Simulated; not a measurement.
# Predicting a coupling of CuCO3 from a short series in isotropic strain

How does one exchange coupling of CuCO3 follow strain? One row of the series is withheld as a test of the fit.

Program: an electronic-structure code. Level of theory: PBEsol with U = 6 eV on Cu d; plane-wave spin-polarised DFT, collinear, PAW, exchange couplings from one run's states; PAW set soft_1. Results are calculated unless marked as measured.

In doubt: couplings from runs with rigid moments are approximate, which bears on exchange couplings and what follows from them.

## Step 1: The starting structure

The structure is monoclinic, space group Cm (No. 8). The conventional cell has a = 7.933 Å, b = 4.821 Å, c = 3.092 Å, α = 90.00°, β = 98.99°, γ = 90.00°. Nearest to Cu lie 5 O at 1.98 to 2.22 Å. Nearest to C lie 3 O at 1.24 to 1.33 Å. Nearest to O lie 1 C at 1.33 Å and 2 Cu at 1.98 to 2.05 Å. O has 1 C at 1.24 Å and 1 Cu at 2.22 Å nearest. Farther neighbours and most contacts between anions are not listed.

## Step 2: The reference run

input.yaml reads:

```yaml
crystal:
  lattice:
    - [3.966388, -2.410504, 0.0]
    - [7.932776, 4.821008, 0.0]
    - [3.483316, 2.410504, 3.053562]
  atoms:
    - { symbol: Cu, position: [0.436546, 0.98722, 0.462106], spin: 0.6 }
    - { symbol: Cu, position: [0.436546, 0.48722, 0.462106], spin: -0.6 }
    - { symbol: C, position: [0.021464, 0.955438, 0.110588] }
    - { symbol: C, position: [0.021464, 0.455438, 0.110588] }
    - { symbol: O, position: [0.70691, 0.597016, 0.977615] }
    - { symbol: O, position: [0.70691, 0.097016, 0.977615] }
    - { symbol: O, position: [0.171647, 0.8646475, 0.977615] }
    - { symbol: O, position: [0.171647, 0.3646475, 0.977615] }
    - { symbol: O, position: [0.153434, 0.883178, 0.387078] }
    - { symbol: O, position: [0.153434, 0.383178, 0.387078] }
magnetization:
  spin_polarized: true
kpoints:
  mp_grid: { grid: [7, 5, 9] }
  band_path:
    path:
      - [0.0, 0.0, 0.0]
      - [0.0, 0.5, 0.5]
      - [0.5, 0.0, 0.0]
      - [0.0, 0.0, 0.0]
      - [0.0, 0.5, 0.0]
      - [0.5, 1.0, 0.5]
      - [0.0, 0.0, 0.0]
    npoints: 11
hamiltonian:
  xc: pbesol
  hubbard:
    sites: [{ species: Cu, l: d, u_eff: 6.0, starting_ns: occupation_matrices }]
    projectors: ortho-atomic
  pseudopotentials: { kind: paw, paw: { folder: soft_1 }, xc_functional: pbe }
scf:
  occupations: { method: fermi_dirac, width: 0.05 }
  lower_state_search: "off"
output:
  write_bands: true
  eigenstates:
    nscf_kmesh: { grid: [7, 5, 9] }
    top_band: c82
    exchange_couplings: { magnetic: [{ species: Cu }] }
checkpoint:
  read: ground.run
```

Run with:

```
$ dft run input.yaml --threads 4 --pin off --max-ram 8192MiB --backend cpu --events-out ev --progress --plain --runs-dir out
```

Numbers of over 12 decimals in the logs are rounded to 6 here.

The log of the run:

```text
[...]
k-point 0 ↑: bands = [... 37 lower, 2.7154, 2.7396, 3.9366, 4.2287, 5.4147, 8.4189, 9.0229, 9.9539, ... 7 higher]
  k-point 1 ↑: bands = [... 37 lower, 2.6836, 2.8965, 3.9230, 4.1884, 5.3288, 8.5116, 9.4573, 9.9410, ... 7 higher]
  k-point 2 ↑: bands = [... 37 lower, 2.6145, 3.0951, 3.8840, 4.0722, 5.1935, 8.9277, 9.8469, 10.3043, ... 7 higher]
  k-point 157 ↓: bands = [... 37 lower, 3.0001, 3.2056, 3.7865, 3.9834, 5.1504, 8.3969, 9.5177, 10.7346, ... 7 higher]
Occupation matrices written to <dir>
[key lines of the parts left out:]
SCF converged after 18 iterations
Magnetization: 0.0000 μB (41.0000 up, 41.0000 down)
Free energy (F): -17028.136369 eV
Fermi energy:    4.612563 eV
```

It took 5.4 min on 4 threads of Arm Neoverse V2, shared host; peak memory 3.5 GiB.

No rotation is typed; constrained moments failed or did not fit here, and the run fell back to rigid ones.

The state is antiferromagnetic, the couplings are taken by the formula for rigid moments, and E = −Σ J_ij e_i·e_j over ordered pairs of unit vectors. The series follows the Cu–Cu pairs at 4.82 Å that are the strongest in this run. The other runs scale the cell and the atoms with it by 1 + ε, without relaxing, and converge the same order anew.

## Step 3: The series

| strain ε (%) | J (meV) | mean-field temperature (K) | largest moment (μB) | cheapest rotation on the mesh | gap |
| --- | --- | --- | --- | --- | --- |
| -4 | -8.513 | 158 | 0.65 | not negative | open |
| -2 | ? | ? | ? | ? | ? |
| 0 | -6.984 | 150 | 0.64 | not negative | open |
| +2 | -6.41 | 147 | 0.63 | not negative | open |

The cheapest rotation is the lowest energy of a small turn of the moments; a negative one marks a state that is not the lowest by its couplings. Wanted: J at strain ε = -2 %.

## Step 4: The fit

J is a net of several terms, and no law is assured; as a first guess try a power of the distance, |J| ∝ d^(−n), a straight line of ln|J| against ln(1 + ε): ln|J| = a + b ln(1 + ε), with n = −b.

| x = ln(1 + ε) | y = ln\|J\| | x − x̄ | y − ȳ | fit |
| --- | --- | --- | --- | --- |
| -0.04082 | 2.142 | -0.0338 | 0.161 | 2.140 |
| 0 | 1.944 | 0.00701 | -0.0374 | 1.948 |
| 0.01980 | 1.858 | 0.0268 | -0.123 | 1.855 |

With x̄ = -0.007006 and ȳ = 1.981, least squares gives b = Σ(x − x̄)(y − ȳ)/Σ(x − x̄)² = -4.706 and a = ȳ − b x̄ = 1.948. At x = -0.02020 the line gives y = 2.043, so J = -7.71 meV.

## Step 5: Results

```yaml
j_predicted_by_the_fit: -7.71 meV
j_of_the_withheld_run: -7.67 meV
mean_field_temperature_of_the_withheld_run: 153 K
largest_moment_of_the_withheld_run: 0.648 μB
its_cheapest_rotation_and_gap: not negative, open
```

What this shows: The fit predicts -7.71 meV, and the withheld run gave -7.67 meV: a miss of under 1 %. The line holds the rows used within 1 % of J. The mean exponent is n = 4.7; between neighbouring rows it runs from 4.3 to 4.8. In 4 of the 4 runs the program gave no Tyablikov temperature (mean unsettled).

What this leaves open: Computed site moments are counted inside spheres whose size follows the cell. Couplings at rigid moments can miss size and sign. Atoms were strained with the cell and not relaxed. Temperatures are mean-field values for classical spins, which lie above the model's own transition. Against total energies, these couplings put the other orders at 9.9 meV («antiferro q=(0,1/2,0) +−», self-consistent 5.2), 29 meV («antiferro q=(1/2,1/2,1/2) +−», self-consistent 35), 30 meV («antiferro q=(0,0,1/2) +−», self-consistent 35) and 36 meV («ferro +», self-consistent 37) a magnetic atom above «antiferro q=(0,1/2,1/2) +−» (free energies at a smearing of 0.05 eV; pairs out to 11.8 Å, the last 1 Å of which moves the sums by up to 2.6e-4 meV; q in fractions of the reciprocal vectors of the smallest cell). The cell is a computed entry of a database, at its computed volume; whether it is the phase that this substance takes at low temperature was not checked, so the results belong to this structure alone. Left out of this account: 1 Monte Carlo run that failed a check (kept pairs that miss the full mean field or do not join the spins in all directions, a cold end out of equilibrium, or a doubtful anisotropy). The program's own search for lower states was off in the run that this rests on.

[Logs and program files are shortened in this print: banners, set-up blocks, solver, clock and traceback lines can be left out without a mark of their own.]

[Logs are printed without paths, hosts, clocks, repeated set-up lines and the standing remarks that a program may print on its own settings, such as how far it seeks lower states.]

[Hosts, paths, dates, database ids (printed as entryN), source tags and the programs' standing remarks are cut or masked in the printed files.]

[Where a cell is said to come from a database of computed structures, the database is the Materials Project.]
